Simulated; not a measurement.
# Charge state 0 of Ca_Si (site 2) in CaMg3Si4O12 (C2), part 2 of 2

Wanted: the geometry of Ca_Si (site 2) at charge 0 in CaMg3Si4O12 (C2), and the states that it brings. We take a cell of 80 host atoms with 1 Si taken out and 1 Ca put in.

Plane-wave PAW DFT, PBEsol; relaxation and single points of a defect supercell.

So far: The starting structure; Geometry, PBEsol.

## (2) Geometry, PBEsol (continued)

Level of this step: plane-wave PAW DFT, PBEsol; relaxation of all atoms of a defect supercell.

The steps of the relaxation (22 of 25):

```
step  energy less that of the first step (eV)  largest force component (eV/Å)
   1                                   0.0000                         15.7063
   2                                  -7.9601                          8.4849
   3                                 -11.6738                          2.6381
   4                                 -12.7025                          0.4081
   6                                 -13.1855                          0.3319
   7                                 -13.2303                          0.2183
   8                                 -13.2545                          0.2603
   9                                 -13.2883                          0.1452
  10                                 -13.2676                          0.4102
  11                                 -13.2992                          0.0700
  12                                 -13.3011                          0.0504
  14                                 -13.3034                          0.0263
  15                                 -13.3041                          0.0288
  16                                 -13.3052                          0.0271
  17                                 -13.3062                          0.0383
  18                                 -13.3074                          0.0500
  19                                 -13.3089                          0.0495
  20                                 -13.3098                          0.0651
  22                                 -13.3031                          0.1147
  23                                 -13.3116                          0.0542
  24                                 -13.3122                          0.0144
  25                                 -13.3122                          0.0144
```

Relaxation steps 10, 22 were tried and not accepted.

The atoms that moved most (Å, from the sites as typed, ahead of the random displacement, the mean shift of all atoms taken out):

```csv
atom,dx,dy,dz,length
O71,-0.566,0.237,0.677,0.914
Ca22,-0.002,0.318,0.577,0.659
O75,-0.049,-0.311,0.483,0.577
O38,0.505,-0.007,0.061,0.509
O56,0.006,0.319,-0.299,0.437
O70,-0.120,0.210,0.251,0.349
Si27,-0.214,0.029,0.264,0.341
Ca2,0.199,0.054,-0.082,0.223
```

The largest force component ends at 0.0144 eV/Å, within the tolerance of 0.02 eV/Å. The energy fell by 13.31 eV, counted from the randomly displaced start.

Neighbours of Ca22 at the end:

```csv
atom,distance (Å)
O38,2.070
O56,2.094
O71,2.140
O74,2.243
O64,2.544
Mg12,3.002
Si32,3.082
Si27,3.108
O48,3.152
O43,3.154
```

## (3) Single point

The relaxed structure is kept and the sampling changed to a 2×2×2 shifted mesh. This run also reports how far each state near the gap is spread, and the spin density at the nuclei.

The sampling is now a 2×2×2 shifted mesh.

The input, q0_M2.point/input.yaml:

```yaml
crystal:
  checkpoint: "../q0_M2.relax.run"
  host: checkpoint
basis:
  ecutwfc: 420
  xc_grid: 2
hamiltonian:
  xc: pbesol
kpoints:
  mp_grid: { grid: [2, 2, 2], shift: [0.5, 0.5, 0.5] }
magnetization:
  spin_polarized: true
  initial_magnetization: 2
  spin_locking: { lock_magnetization: hard }
scf:
  occupations: { method: fermi_dirac, width: 0.01 }
  max_iter: 100
output:
  forces: true
  eigenvalues: true
  charged_corrections:
    epsilon: [[2.95, 0.0, 0.03], [0.0, 2.96, 0.0], [0.03, 0.0, 3.03]]
    static_epsilon: [[8.32, 0.0, -0.49], [0.0, 8.02, 0.0], [-0.49, 0.0, 7.21]]
    defect_position: [0.444148, 0.060062, 0.647038]
  eigenstates: { localisation: true }
  populations: true
  efg: {}
  band_densities: [{ bands: [v1, v1] }, { bands: [c1, c1] }]
  write_density: true
  write_potential: true
  volumetric_format: npy
checkpoint:
  read: "../q0_M2.relax.run"
  write: "../q0_M2.point.run"
  compress: false
  write_wavefunctions: false
  write_every: 100000
```

The run is started by

```sh
dft run input.yaml --threads 4 --pin off --max-ram 7536MiB --backend cpu --events-out ev --progress --plain --runs-dir out
```

Numbers of over 12 decimals in the logs are rounded to 6 here.

The log of the run:

```text
[...]
crystal.checkpoint: the structure is that of <dir>, a `relax` run, at its step 25: its result, under pbesol at a charge of 0 e; 80 atoms read, 0 with a starting moment; crystal.structure_sha256 for this input is
[...]
Crystal: 80 atoms, lattice volume = 867.851 Å³
Basis set: ecut = 420 eV, 16945 PW (Γ), exchange–correlation on 144×144×180 points (8 copies of the dense FFT grid, shifted against one another)
Bands: 340, of which v1, the nominal top of the filled ones, is band 259 counted from 1 (258 counted from 0)
Symmetry: 1 space group operations
[...]
k-points: 4 of 8 (time reversal used)
[...]
Starting moments: Σ|m| = 2 μB on 80 of 80 sites; this step starts from the density that it was given
[...]
SCF iter  10: F=-68260.934398 eV  HF=-68260.934398 eV  |F-HF|=1.39e-8  |Δ(HF+E_count)|=   5.81e-9  Δρ=1.03e-6 (↑5.80e-7 ↓1.03e-6)  dr2=1.88e-8  dr2_m=1.08e-9  M=2.000 μB ∫|m|=2.149 μB  ethr=1.04e-11  ⟨swp⟩=7.2  Hψ=13532  notcnv=0
SCF 1 converged in 10 iterations: F = -68260.934398 eV  dr2 = 1.88e-8
[...]
SCF converged after 10 iterations
Stability checked in part: among states of this total moment the steps that led to this state did not find it unstable. No probe was made; neither looks for a lower state of another moment (fixed_total_moment; see scf.lower_state_search)
Magnetization: 2.0000 μB (260.0000 up, 258.0000 down)
Absolute magnetization: 2.1513 μB (∫|ρ↑−ρ↓|, with the PAW one-centre terms)
[...]
Per-site moments (μB) at R_I (Å): [(0.00034527, 0.941369), (-0.00166849, 0.924609), (0.000168711, 0.945065), [... 77 left out ...]
Free energy (F): -68260.934398 eV
[...]
Internal energy: -68260.934391 eV  (E = F + TS)
E sigma→0 (E₀):  -68260.934394 eV
Entropy (-TS):   -0.000007 eV (-0.000 meV/atom)
Fermi energy:    6.014222 (↑ 8.448244, ↓ 6.014203) eV
[...]
--- Forces (eV/Å), atoms counted from 1 ---
  atom   1  Ca    -0.00854561     0.01199988     0.01196359
  atom   2  Ca     0.01176643    -0.00096813     0.00641549
  [... 11 atoms left out ...]
  atom  14  Mg    -0.00606212    -0.00593416    -0.01253591
  [... 7 atoms left out ...]
  atom  22  Ca    -0.00330648     0.00327351     0.01079505
  [... 3 atoms left out ...]
  atom  26  Si     0.00874365     0.04933914     0.01368925
  [... 11 atoms left out ...]
  atom  38  O     -0.01477033    -0.01174969    -0.00487609
  [... 17 atoms left out ...]
  atom  56  O      0.01478768    -0.00430848    -0.00406967
  [... 4 atoms left out ...]
  atom  61  O     -0.00417704    -0.01180805     0.00089622
  [... 2 atoms left out ...]
  atom  64  O      0.00170384     0.00519057    -0.00117375
  [... 6 atoms left out ...]
  atom  71  O      0.00718147     0.00237666     0.00959137
  [... 2 atoms left out ...]
  atom  74  O      0.01195960    -0.00608459    -0.02024553
  [... 6 atoms left out ...]
  max |Σ_I F_I| component: 6.04e-5 eV/Å
--- PAW observables at the nuclei: V_zz in 10²¹ V/m², potentials from the cell's mean, atoms counted from 1 ---
  atom   1  Ca V_zz =    -3.724624   η = 0.7718   by run symmetry: allowed
            electrostatic potential = -2215.483181 V   contact ρ = 41137.782234 e/Å³   contact ρ_s (e/Å³): all electrons +0.002956, valence +0.003527
  [... 24 lines on atoms farther from the defect left out ...]
  atom  14  Mg V_zz =    -3.909032   η = 0.0715   by run symmetry: allowed
[...]
atom  22  Ca V_zz =    -3.863455   η = 0.6358   by run symmetry: allowed
[...]
atom  26  Si V_zz =    +3.543286   η = 0.1880   by run symmetry: allowed
[...]
atom  38  O  V_zz =   +14.850159   η = 0.0581   by run symmetry: allowed
[...]
atom  56  O  V_zz =   +18.548754   η = 0.1541   by run symmetry: allowed
[...]
atom  61  O  V_zz =    +4.963965   η = 0.1875   by run symmetry: allowed
[...]
atom  64  O  V_zz =    +4.847859   η = 0.5425   by run symmetry: allowed
[...]
atom  71  O  V_zz =    +4.837614   η = 0.5390   by run symmetry: allowed
[...]
atom  74  O  V_zz =    -4.202168   η = 0.7243   by run symmetry: allowed
[...]
--- Band table (eV; the first three rows and the last of 8) ---
[...]
[... further k-points left out ...]
--- Löwdin populations: 80 sites ---
  site symbol       q [e]    m [muB]
     0     Ca      8.2548     0.0001
     1     Ca      8.2425    -0.0024
  [... 11 atoms left out ...]
    13     Mg      8.3661    -0.0041
  [... 7 atoms left out ...]
    21     Ca      8.2464     0.0116
  [... 3 atoms left out ...]
    25     Si      2.4307    -0.0052
  [... 11 atoms left out ...]
    37      O      6.9988     0.5980
  [... 17 atoms left out ...]
    55      O      6.9109     0.7187
  [... 4 atoms left out ...]
    60      O      6.9910     0.0219
  [... 2 atoms left out ...]
    63      O      7.0138     0.0080
  [... 6 atoms left out ...]
    70      O      7.0197     0.0362
  [... 2 atoms left out ...]
    73      O      6.9372     0.1365
  [... 6 atoms left out ...]
  spilling = 0.011581 (of n_electrons = 518.000000)
--- Band densities, each state counted as filled ---
  window                                       electrons  max residual (eV)  cut levels
  bands: [v1, v1]                    1.000000 + 1.000000             1.5e-4           0
  bands: [c1, c1]                    1.000000 + 1.000000             2.4e-4           0
```

Wall time 3.5 min (4 threads of Intel Xeon Platinum 8175M at 2.50GHz (Skylake/Cascade Lake), shared host); peak memory 5.8 GiB; 13 min of CPU time.

Under PBEsol at a 2×2×2 shifted mesh the largest force component on this structure is 0.05 eV/Å.

States next to the filling edge at the first k-point, on the run's own zero (eigenstates.tsv). The participation number counts the atoms that a state is spread over, of 80; bands count from 0.

```csv
spin,band,energy (eV),occupation,participation,largest share on,share
down,252,5.658,1.00,16.4,O53,0.16
down,253,5.673,1.00,25.7,O58,0.09
down,254,5.707,1.00,15.6,O38,0.15
down,255,5.824,1.00,14.3,O58,0.16
down,256,5.872,1.00,11.1,O58,0.22
down,257,5.914,1.00,12.8,O56,0.17
down,258,6.121,0.00,5.2,O38,0.41
down,259,6.327,0.00,3.2,O56,0.53
down,260,11.041,0.00,63.1,Mg16,0.04
down,261,12.272,0.00,34.2,Mg16,0.10
down,262,12.448,0.00,21.8,Mg13,0.16
up,254,5.579,1.00,26.7,O63,0.08
up,255,5.634,1.00,16.0,O63,0.16
up,256,5.652,1.00,17.2,O53,0.14
up,257,5.689,1.00,9.4,O57,0.21
up,258,5.795,1.00,5.7,O58,0.36
up,259,5.856,1.00,5.7,O59,0.30
up,260,11.028,0.00,63.3,Mg16,0.04
up,261,12.256,0.00,34.5,Mg16,0.10
up,262,12.439,0.00,22.0,Mg13,0.16
up,263,12.672,0.00,20.9,Ca22,0.13
up,264,12.759,0.00,24.3,Ca2,0.15
```

Under PBEsol at the first k-point of a 2×2×2 shifted mesh, the highest filled state is spin down, spread over 13 of 80 atoms, and the lowest empty one, 0.21 eV above it, is spin down, spread over 5 of 80 atoms.

Valence electrons by atom (Löwdin), nearest atoms first, with the excess over far atoms of the same element, which can also hold differences between inequivalent host sites (the log counts sites from 0):

| atom | distance from the centre (Å) | electrons | excess |
| --- | --- | --- | --- |
| Ca22 | 0.66 | 8.246 | 0.002 |
| O74 | 1.61 | 6.937 | -0.012 |
| O56 | 2.00 | 6.911 | -0.038 |
| O38 | 2.12 | 6.999 | 0.050 |
| O71 | 2.46 | 7.020 | 0.071 |
| Si26 | 2.90 | 2.431 | 0.034 |
| Ca1 | 3.17 | 8.255 | 0.011 |
| O64 | 3.18 | 7.014 | 0.065 |

The largest moments in the atoms' spheres: O56 0.59, O38 0.51, O74 0.10, O34 0.08, O36 0.05, O60 0.04 μB.

Contact couplings A = (2/3) μ0 ge μB gN μN ρs / (2S h), for each element's most abundant magnetic isotope:

```
atom  isotope  distance from the centre (Å)  contact spin density (e/Å³)  A (MHz)
 O38      17O                          2.12                        0.229    -10.3
 O56      17O                          2.00                        0.223    -10.0
 O34      17O                          4.26                        0.185     -8.3
Ca22     43Ca                          0.66                        0.343     -7.6
 O74      17O                          1.61                       0.0813     -3.7
Si26     29Si                          2.90                      -0.0547      3.6
 O60      17O                          4.44                       0.0514     -2.3
 O36      17O                          4.51                       0.0444     -2.0
 O46      17O                          4.27                       0.0389     -1.7
Mg14     25Mg                          3.24                      -0.0860      1.7
```

Spin density in the ac plane at fractional y = 0.060, through the centre, with atoms of Ca and Si and O within 0.45 Å of it.

Ten even steps from '_' (-0.15 × 1e-2 e/Å³) to '@' (4.36 × 1e-2 e/Å³), each cell a mean:
```
__________________________________________________________
__________________________________________________________
__________________________________________________________
__________________________________________________________
__________________________________________________________
__________________........________________________________
__________________________________________________________
____________......______..--==..__________________________
____________::**@@**......::--==..________________________
____________..--%%@@::______::**++..______________________
________________..::..__________..________________________
__________________________________________________________
__________________________________________________________
__________________________________________________________
__________________________________________________________
__________________________________________________________
______________________________________..__________________
__________________________________________________________
__________________________________________________________
__________________________________________________________
__________________________________________________________
__________________________________________________________
__________________________________________________________
__________________________________________________________
```
Columns run along a (10.3 Å), rows up along c (13.2 Å). Atoms in or near the plane, at fractional coordinates: Ca at (0.40, 0.41), Ca at (0.39, 0.92), Si at (0.44, 0.16), Ca at (0.51, 0.62), O at (0.05, 0.35), O at (0.07, 0.84), O at (0.85, 0.06), O at (0.83, 0.57), O at (0.68, 0.28), O at (0.67, 0.79).

Electrostatic potential energy in the ac plane at fractional y = 0.060, through the centre, with atoms of Ca and Si and O within 0.45 Å of it. With pseudopotentials it is smooth inside the atoms' cores, unlike the true potential.

Values in eV, 13 rows by 16 columns, each cell a mean:
```
  5   1   5   9   1 -31 -34  -5   9  12  12  10   3  -8   0   8
 -7  -8   8  11  11   1 -14  -6   7   9   7  10   6 -13 -18   3
 -2 -25  -3  12  12  12  10   8  10   2 -32 -18   9   9   7   8
 11   7   4   8  11  10   4  -3   3   9   3  -6   2   7  11  12
 12  11   9   8   3   0   2 -28 -34  -5   8   6  -3  -1   9  12
  7   9  11  11   9   3   9   4  -7  -1   8  10  -7 -34  -7   9
  2   0   7  10   4 -12 -10   5  10  11  11   9   4  -2   3   9
  2   5   8  10   7 -16 -37 -18   6  11  12  10   0 -19  -3   8
-22 -26   6  11  12  10   3   1   7   8  -7   2   9   5   4   7
  9   1   6  10  11   8   6   9  11  10 -16 -30   4  10  11  11
 12   9   7   9   8  -2 -32 -27   1  11  10   3   0   5  11  12
 11  12  11  11   9   6 -10 -28 -12   8  11  10  -1 -14   4  11
  3   4   9  10   5  -1   4   7   7  10  12  11   5 -22 -18   8
```
Columns run along a (10.3 Å; values clipped at the 3rd and 97th percentile), rows up along c (13.2 Å). Atoms in or near the plane, at fractional coordinates: Ca at (0.40, 0.41), Ca at (0.39, 0.92), Si at (0.44, 0.16), Ca at (0.51, 0.62), O at (0.05, 0.35), O at (0.07, 0.84), O at (0.85, 0.06), O at (0.83, 0.57), O at (0.68, 0.28), O at (0.67, 0.79).

Valence density in the ac plane at fractional y = 0.060, through the centre, with atoms of Ca and Si and O within 0.45 Å of it. It is the smooth field of the valence electrons, not physical close to the nuclei.

Ten steps, logarithmic in the rise over the least value, from '0' (0.0 e/Å³) to '9' (6.6 e/Å³), each cell a mean:
```
12333222478863222210011234432
22221111368986211100112477422
56542000135776312222111378734
79984200111232113576421113324
57986310011110013699863100012
23565320011111001479974200000
11233322111234421124554210000
12222234442367864101233321001
12211135675457997411245653101
11111013566434676410146887420
11111001234321233210125899631
12332211234320001111012477642
12333221368863001121112333321
33211111268986300111112575223
77631000126787411121111365335
89974100112343212455421111125
57875210123221002589863100012
23554211134432101369985200000
11222222234443210135765310000
22211234444322321001334321001
22211124555421232100134543101
11111012344333432100135787421
11121000122223443200025899742
22332211355422344210002578753
```
Columns run along a (10.3 Å), rows up along c (13.2 Å). Atoms in or near the plane, at fractional coordinates: Ca at (0.40, 0.41), Ca at (0.39, 0.92), Si at (0.44, 0.16), Ca at (0.51, 0.62), O at (0.05, 0.35), O at (0.07, 0.84), O at (0.85, 0.06), O at (0.83, 0.57), O at (0.68, 0.28), O at (0.67, 0.79).

From the caveats of place-levels on the PBEsol run of this state at a 2×2×2 shifted mesh, each cut to its opening words:

- charge 0 (2 μB): its displacements don't fall off away from the defect: farther atoms stand 0.072 Å off the host's places

## (4) What came out

```
charge                                                                 : 0
total moment                                                           : 2.00 μB, locked in the input
energy gained in the first finished relaxation of this state as set up : 13.31 eV, from the randomly displaced start
largest displacement from the ideal sites                              : 0.91 Å
neighbours of Ca22                                                     : O 2.07, O 2.09, O 2.14, O 2.24, O 2.54, Mg 3.00 Å
move of Ca22 off its site                                              : 0.66 Å
highest filled state at the first k-point                              : spin down, spread over 13 of 80 atoms
lowest empty state at the first k-point                                : 0.21 eV above it, spin down, spread over 5 of 80 atoms
largest moment in an atom's sphere                                     : 0.59 μB on O56
largest contact hyperfine coupling                                     : -10.3 MHz (17O, O38)
```

**Reading.** At charge 0 the cell relaxes by 13.31 eV from its start (a figure that depends in part on that start) in its first finished relaxation; after the last one (PBEsol) atoms stand up to 0.91 Å from the ideal sites; at the first k-point the highest filled state is spread over 13 of 80 atoms and the lowest empty one lies 0.21 eV above it. place-levels (PBEsol) holds charge 0 at 2 μB (lowest) and 0 μB (0.31 eV over the lowest), and puts (0/−1) at 0.61 eV above the valence top, with a gap of 4.79 eV. The energy fell by 13.312 eV from the randomly displaced start; against the sites as typed, O71 ends farthest off, by 0.91 Å, once the mean shift is taken out. Ca22 ends 0.66 Å from where it was put, so the defect's name tells the start alone. Limits: PBEsol makes the gap too small and tends to spread out bound carriers.

[Logs are printed without paths, hosts, clocks, repeated set-up lines and the standing remarks that a program may print on its own settings, such as how far it seeks lower states.]

[Hosts, paths, dates, database ids (printed as entryN), source tags and the programs' standing remarks are cut or masked in the printed files.]

[A defect's name tells the site on which it was built; relaxed atoms can leave that site.]

[For some hosts the program warned that the k-mesh of the response run may be too coarse for force constants and the static dielectric constant; such warnings are not shown here.]
